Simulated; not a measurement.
# The substitutional impurity P_H in MgH2 (Pbcn) at charge 0

One charge state (0) of a substitutional impurity in MgH2 (Pbcn), run in a cell of 96 host atoms with 1 H taken out and 1 P put in.

Method: plane-wave PAW DFT, PBEsol; relaxation and single points of a defect supercell.

### Step 1. Starting point

The cell holds 96 atoms: 32 Mg, 63 H and 1 P. Its edges and angles: a = 8.952 Å, b = 10.787 Å, c = 9.789 Å, α = 90.0°, β = 90.0°, γ = 90.0°. It derives from MgH2 (space group Pbcn). Nearest the centre at fractional (0.635, 0.447, 0.539): P68 at 0.00 Å, Mg62 at 1.90 Å, Mg49 at 1.94 Å, Mg87 at 1.99 Å, H81 at 2.48 Å, H65 at 2.65 Å, H96 at 2.70 Å, H84 at 2.70 Å.

Screening for the image-charge correction: ε∞ = (4.23, 4.33, 4.34), ε0 = (11.82, 11.40, 11.83), from a response run on this crystal (DFPT, PBEsol) at that run's own cell.

The cell's shortest repeat is 9.0 Å.

### Step 2. Geometry, PBEsol

Each atom starts 0.05 Å or so off its site in a random direction. Forces are taken at one point at (¼, ¼, ¼).

Input file q0.relax/input.yaml:

```yaml
crystal:
  lattice:
    - [8.95206302, 0.0, 0.0]
    - [0.0, 10.78733776, 0.0]
    - [0.0, 0.0, 9.78929049]
  atoms:
    - { symbol: Mg, position: [0.25, 0.41523406, 0.375] }
    - { symbol: Mg, position: [0.0, 0.33476594, 0.125] }
[... 1 atom line left out ...]
    - { symbol: Mg, position: [0.0, 0.16523406, 0.375] }
    - { symbol: H, position: [0.36499793, 0.4469636, 0.21055013] }
[... 1 atom line left out ...]
    - { symbol: H, position: [0.38500207, 0.3030364, 0.46055013] }
[... 3 atom lines left out ...]
    - { symbol: H, position: [0.38500207, 0.1969636, 0.21055013] }
[... 2 atom lines left out ...]
    - { symbol: Mg, position: [0.0, 0.33476594, 0.625] }
[... 2 atom lines left out ...]
    - { symbol: H, position: [0.36499793, 0.4469636, 0.71055013] }
[... 2 atom lines left out ...]
    - { symbol: H, position: [0.13500207, 0.4469636, 0.53944987] }
[... 2 atom lines left out ...]
    - { symbol: H, position: [0.38500207, 0.1969636, 0.71055013] }
[... 4 atom lines left out ...]
    - { symbol: Mg, position: [0.0, 0.66523406, 0.375] }
[... 2 atom lines left out ...]
    - { symbol: H, position: [0.38500207, 0.8030364, 0.46055013] }
[... 1 atom line left out ...]
    - { symbol: H, position: [0.36499793, 0.5530364, 0.46055013] }
[... 1 atom line left out ...]
    - { symbol: H, position: [0.38500207, 0.6969636, 0.21055013] }
[... 3 atom lines left out ...]
    - { symbol: Mg, position: [0.25, 0.58476594, 0.625] }
[... 7 atom lines left out ...]
    - { symbol: H, position: [0.38500207, 0.6969636, 0.71055013] }
[... 1 atom line left out ...]
    - { symbol: Mg, position: [0.75, 0.41523406, 0.375] }
    - { symbol: Mg, position: [0.5, 0.33476594, 0.125] }
[... 1 atom line left out ...]
    - { symbol: Mg, position: [0.5, 0.16523406, 0.375] }
    - { symbol: H, position: [0.86499793, 0.4469636, 0.21055013] }
    - { symbol: H, position: [0.61499793, 0.3030364, 0.28944987] }
    - { symbol: H, position: [0.88500207, 0.3030364, 0.46055013] }
[... 5 atom lines left out ...]
    - { symbol: Mg, position: [0.75, 0.41523406, 0.875] }
    - { symbol: Mg, position: [0.5, 0.33476594, 0.625] }
    - { symbol: Mg, position: [0.75, 0.08476594, 0.625] }
    - { symbol: Mg, position: [0.5, 0.16523406, 0.875] }
    - { symbol: H, position: [0.86499793, 0.4469636, 0.71055013] }
    - { symbol: H, position: [0.61499793, 0.3030364, 0.78944987] }
[... 1 atom line left out ...]
    - { symbol: P, position: [0.63500207, 0.4469636, 0.53944987] }
[... 1 atom line left out ...]
    - { symbol: H, position: [0.61499793, 0.1969636, 0.53944987] }
    - { symbol: H, position: [0.88500207, 0.1969636, 0.71055013] }
[... 3 atom lines left out ...]
    - { symbol: Mg, position: [0.75, 0.58476594, 0.125] }
    - { symbol: Mg, position: [0.5, 0.66523406, 0.375] }
[... 1 atom line left out ...]
    - { symbol: H, position: [0.61499793, 0.8030364, 0.28944987] }
    - { symbol: H, position: [0.88500207, 0.8030364, 0.46055013] }
[... 1 atom line left out ...]
    - { symbol: H, position: [0.86499793, 0.5530364, 0.46055013] }
[... 1 atom line left out ...]
    - { symbol: H, position: [0.88500207, 0.6969636, 0.21055013] }
    - { symbol: H, position: [0.63500207, 0.5530364, 0.28944987] }
[... 1 atom line left out ...]
    - { symbol: Mg, position: [0.5, 0.83476594, 0.625] }
    - { symbol: Mg, position: [0.75, 0.58476594, 0.625] }
    - { symbol: Mg, position: [0.5, 0.66523406, 0.875] }
[... 1 atom line left out ...]
    - { symbol: H, position: [0.61499793, 0.8030364, 0.78944987] }
[... 2 atom lines left out ...]
    - { symbol: H, position: [0.86499793, 0.5530364, 0.96055013] }
    - { symbol: H, position: [0.61499793, 0.6969636, 0.53944987] }
    - { symbol: H, position: [0.88500207, 0.6969636, 0.71055013] }
    - { symbol: H, position: [0.63500207, 0.5530364, 0.78944987] }
  host:
    repeats: [2, 2, 2]
    atoms:
      - { symbol: Mg, position: [0.5, 0.83046813, 0.75] }
      - { symbol: Mg, position: [0.0, 0.66953187, 0.25] }
      # ... 10 more atoms of the perfect host
basis:
  ecutwfc: 420
  xc_grid: 2
hamiltonian:
  xc: pbesol
kpoints:
  mp_grid: { grid: [1, 1, 1], shift: [0.25, 0.25, 0.25] }
scf:
  occupations: { method: fixed }
  max_iter: 60
output:
  forces: true
  charged_corrections:
    epsilon: [4.23, 4.33, 4.34]
    static_epsilon: [11.82, 11.4, 11.83]
    defect_position: [0.635002, 0.446964, 0.53945]
relax:
  f_tol: 0.02
  max_steps: 80
  random_displacement: { amplitude: 0.05, seed: 7051 }
checkpoint:
  write: "../q0.relax.run"
  compress: false
  write_wavefunctions: true
  write_every: 100000
```

Launch:

```console
$ dft run input.yaml --threads 4 --pin off --max-ram 7536MiB --backend cpu --events-out ev --progress --plain --runs-dir out
```

Numbers of over 12 decimals in the logs are rounded to 6 here.

Log:

```text
[... repeated set-up lines and file paths are left out, and long positions are rounded to six places ...]
Engine: dft, aarch64-unknown-linux-gnu
Pseudopotentials: kind: paw
Pseudopotential: Mg, paw, valence charge 10, recommended cutoff 420 eV (normal), Mg.paw
Pseudopotential: H, paw, valence charge 1, recommended cutoff 420 eV (normal), H.paw
Pseudopotential: P, paw, valence charge 5, recommended cutoff 420 eV (normal), P.paw
Functional definition: PBEsol
  exchange = pbesol_x
  correlation = pbesol_c
Crystal: 96 atoms, lattice volume = 945.341 Å³
Basis set: ecut = 420 eV, 18469 PW (Γ), exchange–correlation on 120×150×144 points (8 copies of the dense FFT grid, shifted against one another)
Bands: 290, of which v1, the nominal top of the filled ones, is band 194 counted from 1 (193 counted from 0)
Symmetry: 1 space group operations
k-points: 1
Non-local potential: Mg, projectors of the file, l = 0: 3, l = 1: 2, l = 2: 1
Non-local potential: H, projectors of the file, l = 0: 2, l = 1: 1
Non-local potential: P, projectors of the file, l = 0: 2, l = 1: 2, l = 2: 2
PAW form: soft (Blöchl's): semilocal exchange-correlation on the pseudo side does not see the compensation charge
PAW frozen core: Mg, regenerated for the run's functional, and the local potential with it (the file was generated under x = pbe(κ = 0.804, μ = 0.219515), c = pbe(β = 0.066725))
PAW frozen core: P, regenerated for the run's functional, and the local potential with it (the file was generated under x = pbe(κ = 0.804, μ = 0.219515), c = pbe(β = 0.066725))
PAW one-centre angular grid: Mg, 110 points (default); XC on 64 Gauss nodes
PAW one-centre angular grid: H, 110 points (default); XC on 64 Gauss nodes
PAW one-centre angular grid: P, 110 points (default); XC on 64 Gauss nodes
Initial density: superposition of atomic densities (neutral atoms: chi_scale 0, normalization atom), corrected by the library's trained network
Initial wavefunctions: pseudopotential atomic-orbital guess
Functional: x = pbesol(κ = 0.804, μ = 0.123457), c = pbesol(β = 0.046)
SCF iter   1: F=—  HF=-62920.452138 eV  |F-HF|=—  |Δ(HF+E_count)|=         —  Δρ=1.03e-2  dr2=1.63e0  ethr=1.77e-3  ⟨swp⟩=6.0  Hψ=845  notcnv=0  defer=93
preconditioner: auto → Resta (q_TF=auto, 2.352 Å⁻¹)  ε∞=2.7  [insulator: Δε(μ)=0.369 eV  Ē_g=10.746 eV  n_scr=208 (ndim 8)  ℏωp=13.9 eV  f_vac=0.000  ε∞_Penn≈2.7]
SCF iter   2: F=—  HF=-62920.026991 eV  |F-HF|=—  |Δ(HF+E_count)|=   4.25e-1  Δρ=5.03e-3  dr2=2.37e-1  ethr=4.21e-4  ⟨swp⟩=4.0  Hψ=369  notcnv=0  defer=94
SCF iter   3: F=—  HF=-62919.982738 eV  |F-HF|=—  |Δ(HF+E_count)|=   4.43e-2  Δρ=6.14e-3  dr2=4.63e-1  ethr=6.10e-5  ⟨swp⟩=3.0  Hψ=273  notcnv=0  defer=94
SCF iter   4: F=—  HF=-62919.970701 eV  |F-HF|=—  |Δ(HF+E_count)|=   1.20e-2  Δρ=4.10e-3  dr2=2.14e-1  ethr=6.10e-5  ⟨swp⟩=3.0  Hψ=275  notcnv=0  defer=94
SCF iter   5: F=—  HF=-62919.959115 eV  |F-HF|=—  |Δ(HF+E_count)|=   1.16e-2  Δρ=1.71e-3  dr2=3.43e-2  ethr=5.51e-5  ⟨swp⟩=2.0  Hψ=202  notcnv=0  defer=94
SCF iter   6: F=—  HF=-62919.954602 eV  |F-HF|=—  |Δ(HF+E_count)|=   4.51e-3  Δρ=7.20e-4  dr2=6.07e-3  ethr=8.84e-6  ⟨swp⟩=3.0  Hψ=270  notcnv=0  defer=94
SCF iter   7: F=—  HF=-62919.953764 eV  |F-HF|=—  |Δ(HF+E_count)|=   8.38e-4  Δρ=2.82e-4  dr2=9.77e-4  ethr=1.56e-6  ⟨swp⟩=2.0  Hψ=357  notcnv=0  defer=94
SCF iter   8: F=—  HF=-62919.953781 eV  |F-HF|=—  |Δ(HF+E_count)|=   1.65e-5  Δρ=2.48e-4  dr2=6.99e-4  ethr=2.52e-7  ⟨swp⟩=3.0  Hψ=366  notcnv=0  defer=94
SCF iter   9: F=—  HF=-62919.953705 eV  |F-HF|=—  |Δ(HF+E_count)|=   7.55e-5  Δρ=8.02e-5  dr2=6.79e-5  ethr=1.80e-7  ⟨swp⟩=2.0  Hψ=267  notcnv=0  defer=94
SCF iter  10: F=—  HF=-62919.953696 eV  |F-HF|=—  |Δ(HF+E_count)|=   9.28e-6  Δρ=4.26e-5  dr2=1.86e-5  ethr=1.75e-8  ⟨swp⟩=2.0  Hψ=267  notcnv=0  defer=94
SCF iter  11: F=-62919.953692 eV  HF=-62919.953693 eV  |F-HF|=8.20e-7  |Δ(HF+E_count)|=   3.29e-6  Δρ=9.09e-6  dr2=1.16e-6  ethr=2.58e-9  ⟨swp⟩=5.0  Hψ=721  notcnv=0
SCF 1 converged in 11 iterations: F = -62919.953692 eV  dr2 = 1.16e-6
  greatest PAW one-centre occupation: 1.001 electrons in one spin orbital (limit 2), on the Mg atom at site 61 (counted from 0), in its partial waves of l = 1
relax step   1: F+E_penalty+E_count = -62919.95369179 eV  Δ(F+E_penalty+E_count) = +0.000e0 eV  max|allowed force component| = 6.724e0 eV/Å  Δτ_max = 0.0000 Å  (11 SCF iters, dr2 threshold 1.00e-5 eV, accepted)
[... the SCF cycles and remarks between the steps are left out from here to the last step ...]
relax step   2: F+E_penalty+E_count = -62923.32270145 eV  Δ(F+E_penalty+E_count) = -3.369e0 eV  max|allowed force component| = 2.499e0 eV/Å  Δτ_max = 0.1980 Å  (6 SCF iters, dr2 threshold 1.00e-4 eV, accepted)
relax step   3: F+E_penalty+E_count = -62924.98674971 eV  Δ(F+E_penalty+E_count) = -1.664e0 eV  max|allowed force component| = 1.148e0 eV/Å  Δτ_max = 0.1945 Å  (6 SCF iters, dr2 threshold 1.00e-4 eV, accepted)
relax step   4: F+E_penalty+E_count = -62925.75424736 eV  Δ(F+E_penalty+E_count) = -7.675e-1 eV  max|allowed force component| = 1.500e0 eV/Å  Δτ_max = 0.1953 Å  (5 SCF iters, dr2 threshold 1.00e-4 eV, accepted)
relax step   5: F+E_penalty+E_count = -62926.50937328 eV  Δ(F+E_penalty+E_count) = -7.551e-1 eV  max|allowed force component| = 1.572e0 eV/Å  Δτ_max = 0.1950 Å  (5 SCF iters, dr2 threshold 1.00e-4 eV, accepted)
relax step   6: F+E_penalty+E_count = -62926.75457926 eV  Δ(F+E_penalty+E_count) = -2.452e-1 eV  max|allowed force component| = 2.756e0 eV/Å  Δτ_max = 0.1948 Å  (5 SCF iters, dr2 threshold 1.00e-4 eV, accepted)
relax step   7: F+E_penalty+E_count = -62927.23729644 eV  Δ(F+E_penalty+E_count) = -4.827e-1 eV  max|allowed force component| = 2.582e-1 eV/Å  Δτ_max = 0.1973 Å  (5 SCF iters, dr2 threshold 1.00e-4 eV, accepted)
relax step   8: F+E_penalty+E_count = -62927.38474607 eV  Δ(F+E_penalty+E_count) = -1.474e-1 eV  max|allowed force component| = 3.527e-1 eV/Å  Δτ_max = 0.2000 Å  (6 SCF iters, dr2 threshold 4.17e-6 eV, accepted)
relax step   9: F+E_penalty+E_count = -62927.49948161 eV  Δ(F+E_penalty+E_count) = -1.147e-1 eV  max|allowed force component| = 3.128e-1 eV/Å  Δτ_max = 0.1940 Å  (5 SCF iters, dr2 threshold 7.77e-6 eV, accepted)
relax step  10: F+E_penalty+E_count = -62927.57610107 eV  Δ(F+E_penalty+E_count) = -7.662e-2 eV  max|allowed force component| = 2.771e-1 eV/Å  Δτ_max = 0.2000 Å  (4 SCF iters, dr2 threshold 7.69e-5 eV, accepted)
relax step  11: F+E_penalty+E_count = -62927.65902833 eV  Δ(F+E_penalty+E_count) = -8.293e-2 eV  max|allowed force component| = 4.182e-1 eV/Å  Δτ_max = 0.1966 Å  (4 SCF iters, dr2 threshold 6.03e-5 eV, accepted)
relax step  12: F+E_penalty+E_count = -62927.74713971 eV  Δ(F+E_penalty+E_count) = -8.811e-2 eV  max|allowed force component| = 5.434e-1 eV/Å  Δτ_max = 0.1977 Å  (4 SCF iters, dr2 threshold 1.00e-4 eV, accepted)
relax step  13: F+E_penalty+E_count = -62927.84477336 eV  Δ(F+E_penalty+E_count) = -9.763e-2 eV  max|allowed force component| = 6.250e-1 eV/Å  Δτ_max = 0.1953 Å  (4 SCF iters, dr2 threshold 1.00e-4 eV, accepted)
relax step  14: F+E_penalty+E_count = -62927.94005376 eV  Δ(F+E_penalty+E_count) = -9.528e-2 eV  max|allowed force component| = 6.812e-1 eV/Å  Δτ_max = 0.2000 Å  (4 SCF iters, dr2 threshold 1.00e-4 eV, accepted)
relax step  15: F+E_penalty+E_count = -62928.03050003 eV  Δ(F+E_penalty+E_count) = -9.045e-2 eV  max|allowed force component| = 4.057e-1 eV/Å  Δτ_max = 0.2000 Å  (4 SCF iters, dr2 threshold 1.00e-4 eV, accepted)
relax step  16: F+E_penalty+E_count = -62928.09361067 eV  Δ(F+E_penalty+E_count) = -6.311e-2 eV  max|allowed force component| = 2.759e-1 eV/Å  Δτ_max = 0.2000 Å  (4 SCF iters, dr2 threshold 5.84e-5 eV, accepted)
relax step  17: F+E_penalty+E_count = -62928.12771236 eV  Δ(F+E_penalty+E_count) = -3.410e-2 eV  max|allowed force component| = 1.430e-1 eV/Å  Δτ_max = 0.2000 Å  (4 SCF iters, dr2 threshold 2.70e-5 eV, accepted)
relax step  18: F+E_penalty+E_count = -62928.13810263 eV  Δ(F+E_penalty+E_count) = -1.039e-2 eV  max|allowed force component| = 6.428e-2 eV/Å  Δτ_max = 0.2000 Å  (5 SCF iters, dr2 threshold 5.49e-6 eV, accepted)
relax step  19: F+E_penalty+E_count = -62928.13233659 eV  Δ(F+E_penalty+E_count) = +5.766e-3 eV  max|allowed force component| = 1.184e-1 eV/Å  Δτ_max = 0.1150 Å  (5 SCF iters, dr2 threshold 8.35e-7 eV, rejected (line search))
relax step  20: F+E_penalty+E_count = -62928.14083122 eV  Δ(F+E_penalty+E_count) = -2.729e-3 eV  max|allowed force component| = 2.458e-2 eV/Å  Δτ_max = 0.0575 Å  (6 SCF iters, accepted)
SCF iter   1: F=—  HF=-62928.141303 eV  |F-HF|=—  |Δ(HF+E_count)|=         —  Δρ=2.75e-4  dr2=5.16e-4  ethr=1.72e-6  ⟨swp⟩=5.0  Hψ=429  notcnv=0  defer=94
SCF iter   2: F=—  HF=-62928.141216 eV  |F-HF|=—  |Δ(HF+E_count)|=   8.66e-5  Δρ=1.46e-4  dr2=1.43e-4  ethr=1.33e-7  ⟨swp⟩=2.0  Hψ=299  notcnv=0  defer=94
SCF iter   3: F=—  HF=-62928.141170 eV  |F-HF|=—  |Δ(HF+E_count)|=   4.65e-5  Δρ=9.43e-6  dr2=1.06e-6  ethr=3.68e-8  ⟨swp⟩=2.0  Hψ=264  notcnv=0  defer=93
SCF iter   4: F=—  HF=-62928.140955 eV  |F-HF|=—  |Δ(HF+E_count)|=   2.15e-4  Δρ=3.45e-6  dr2=9.95e-8  ethr=2.58e-11  ⟨swp⟩=5.0  Hψ=941  notcnv=0
SCF iter   5: F=-62928.140955 eV  HF=-62928.140955 eV  |F-HF|=7.64e-10  |Δ(HF+E_count)|=   2.73e-8  Δρ=5.84e-7  dr2=5.19e-9  ethr=2.57e-11  ⟨swp⟩=2.0  Hψ=752  notcnv=0
SCF 21 converged in 5 iterations: F = -62928.140955 eV  dr2 = 5.19e-9
relax step  21: F+E_penalty+E_count = -62928.14095494 eV  Δ(F+E_penalty+E_count) = -1.237e-4 eV  max|allowed force component| = 5.847e-3 eV/Å  Δτ_max = 0.0137 Å  (5 SCF iters, accepted)
NSCF: frozen V_eff on 1 k-points
the band table was solved once a step of the walk had ended and its energy, with any forces and stress, was formed, with the checks that follow a solve (1302 applications of the Hamiltonian). They found nothing against the state; [...]
SCF converged after 5 iterations
Free energy (F): -62928.140955 eV
Harris-Foulkes:  -62928.140955 eV  (|F-HF|=7.64e-10)
Internal energy: -62928.140955 eV  (E = F + TS)
E sigma→0 (E₀):  -62928.140955 eV
Fermi energy:    3.199351 eV
--- Per-component energies (eV) ---
  E_band       = -11801.779750
  E_kinetic    = 3376.292341
  E_local      = -54443.101603  (includes V_loc(G=0)·N_el)
  E_nonlocal   = 3188.905549
  E_hartree    = 19481.664691
  E_xc         = -1552.350907
  E_vxc        = -1999.126738  (∫ρ·V_xc dr)
  E_paw        = -9575.925657  (= ΣΔE_a)
  E_vpaw       = -888.001682  (= ΣTr[D̂ρ^β])
  E_aug_tail   = -0.077427  (compensation charges beyond the density's cutoff)
  E_ewald      = -23405.477631
  E_core_change = 1.929689  (= ΣΔE_core)
  E_smearing   = -0.000000  (= −TS)
  E_closure    = 0.000000  (closes the sum)
  Σ components = -62928.140955   (vs F -62928.140955, Δ=0.00e0)
--- Forces (eV/Å), atoms counted from 1 ---
  atom   1  Mg    -0.00114056     0.00060734    -0.00133158
  atom   2  Mg    -0.00018916     0.00065032     0.00041498
  [... 46 atoms left out ...]
  atom  49  Mg     0.00116228    -0.00006754     0.00017801
  [... 12 atoms left out ...]
  atom  62  Mg    -0.00154897    -0.00264048     0.00311595
  [... 2 atoms left out ...]
  atom  65  H     -0.00129020    -0.00078969     0.00164932
  [... 2 atoms left out ...]
  atom  68  P      0.00356907    -0.00102701    -0.00306171
  [... 1 atom left out ...]
  atom  70  H     -0.00165303     0.00247843    -0.00069888
  [... 10 atoms left out ...]
  atom  81  H     -0.00278490     0.00044899    -0.00164706
  [... 2 atoms left out ...]
  atom  84  H     -0.00058064     0.00021162    -0.00029483
  [... 2 atoms left out ...]
  atom  87  Mg     0.00126969     0.00168800     0.00243294
  [... 6 atoms left out ...]
  atom  94  H     -0.00067273    -0.00584689    -0.00089507
  [... 1 atom left out ...]
  atom  96  H     -0.00137400    -0.00015380    -0.00301400
  max |Σ_I F_I| component: 2.39e-5 eV/Å
--- Band table (eV) ---
  k-point 0: bands = ["-71.1008", "-71.0911", "-71.0292", "-70.9722", [... 282 left out ...] "13.2998", "13.4324", "13.5178", "13.5544"]
--- Relaxed structure (21 steps of the walk, 20 accepted, 0 SCFs on fresh bases) ---
  F+E_penalty+E_count = -62928.14095494 eV   max|allowed force component| = 5.847e-3 eV/Å
  atoms:
    - { symbol: Mg, position: [0.251585, 0.398363, 0.377680] }
    - { symbol: Mg, position: [-0.004844, 0.332897, 0.123499] }
    [... 46 atoms left out ...]
    - { symbol: Mg, position: [0.750325, 0.425855, 0.364093] }
    [... 12 atoms left out ...]
    - { symbol: Mg, position: [0.467387, 0.314915, 0.639895] }
    [... 2 atoms left out ...]
    - { symbol: H, position: [0.848079, 0.447693, 0.696659] }
    [... 2 atoms left out ...]
    - { symbol: P, position: [0.498778, 0.503836, 0.504541] }
    [... 1 atom left out ...]
    - { symbol: H, position: [0.607654, 0.203183, 0.542546] }
    [... 10 atoms left out ...]
    - { symbol: H, position: [0.861909, 0.558054, 0.459826] }
    [... 2 atoms left out ...]
    - { symbol: H, position: [0.656575, 0.570736, 0.270644] }
    [... 2 atoms left out ...]
    - { symbol: Mg, position: [0.745289, 0.601844, 0.622289] }
    [... 6 atoms left out ...]
    - { symbol: H, position: [0.654431, 0.742448, 0.533134] }
    [... 1 atom left out ...]
    - { symbol: H, position: [0.633914, 0.558249, 0.785797] }
```

Wall time 3.2 min (4 threads of Arm Neoverse V1, shared host); peak memory 1.7 GiB; 12 min of CPU time.

Relaxation path:

```csv
step,energy less that of the first step (eV),largest force component (eV/Å)
1,0.0000,6.7239
2,-3.3690,2.4990
3,-5.0331,1.1479
4,-5.8006,1.5001
5,-6.5557,1.5724
6,-6.8009,2.7559
7,-7.2836,0.2582
8,-7.4311,0.3527
9,-7.5458,0.3128
10,-7.6224,0.2771
11,-7.7053,0.4182
12,-7.7934,0.5434
13,-7.8911,0.6250
14,-7.9864,0.6812
15,-8.0768,0.4057
16,-8.1399,0.2759
17,-8.1740,0.1430
18,-8.1844,0.0643
19,-8.1786,0.1184
20,-8.1871,0.0246
21,-8.1873,0.0058
```

Relaxation step 19 was tried and not accepted.

The atoms that moved most (Å, from the sites as typed, ahead of the random displacement, the mean shift of all atoms taken out):

```csv
atom,dx,dy,dz,length
H33,1.152,-1.160,-0.856,1.845
P68,-1.225,0.615,-0.336,1.411
H94,0.347,0.492,-0.056,0.605
H7,-0.307,-0.410,0.094,0.521
Mg76,0.310,0.279,-0.076,0.424
Mg62,-0.297,-0.213,0.152,0.396
H17,-0.141,-0.132,0.275,0.336
H84,0.188,0.192,-0.178,0.322
```

The largest force component ends at 0.0058 eV/Å, within the tolerance of 0.02 eV/Å. The energy fell by 8.19 eV, counted from the randomly displaced start.

Neighbours of P68 at the end:

```csv
atom,distance (Å)
H33,1.439
Mg62,2.447
Mg76,2.451
Mg39,2.659
Mg87,2.705
H17,2.749
Mg49,2.769
Mg1,2.781
H84,2.785
```

Among the atoms that came to bonding distance: H33–P68 1.44 Å (from 2.78).

[end of part 1 of 2]

[Logs are printed without paths, hosts, clocks, repeated set-up lines and the standing remarks that a program may print on its own settings, such as how far it seeks lower states.]

[Hosts, paths, dates, database ids (printed as entryN), source tags and the programs' standing remarks are cut or masked in the printed files.]

[A defect's name tells the site on which it was built; relaxed atoms can leave that site.]

[For some hosts the program warned that the k-mesh of the response run may be too coarse for force constants and the static dielectric constant; such warnings are not shown here.]
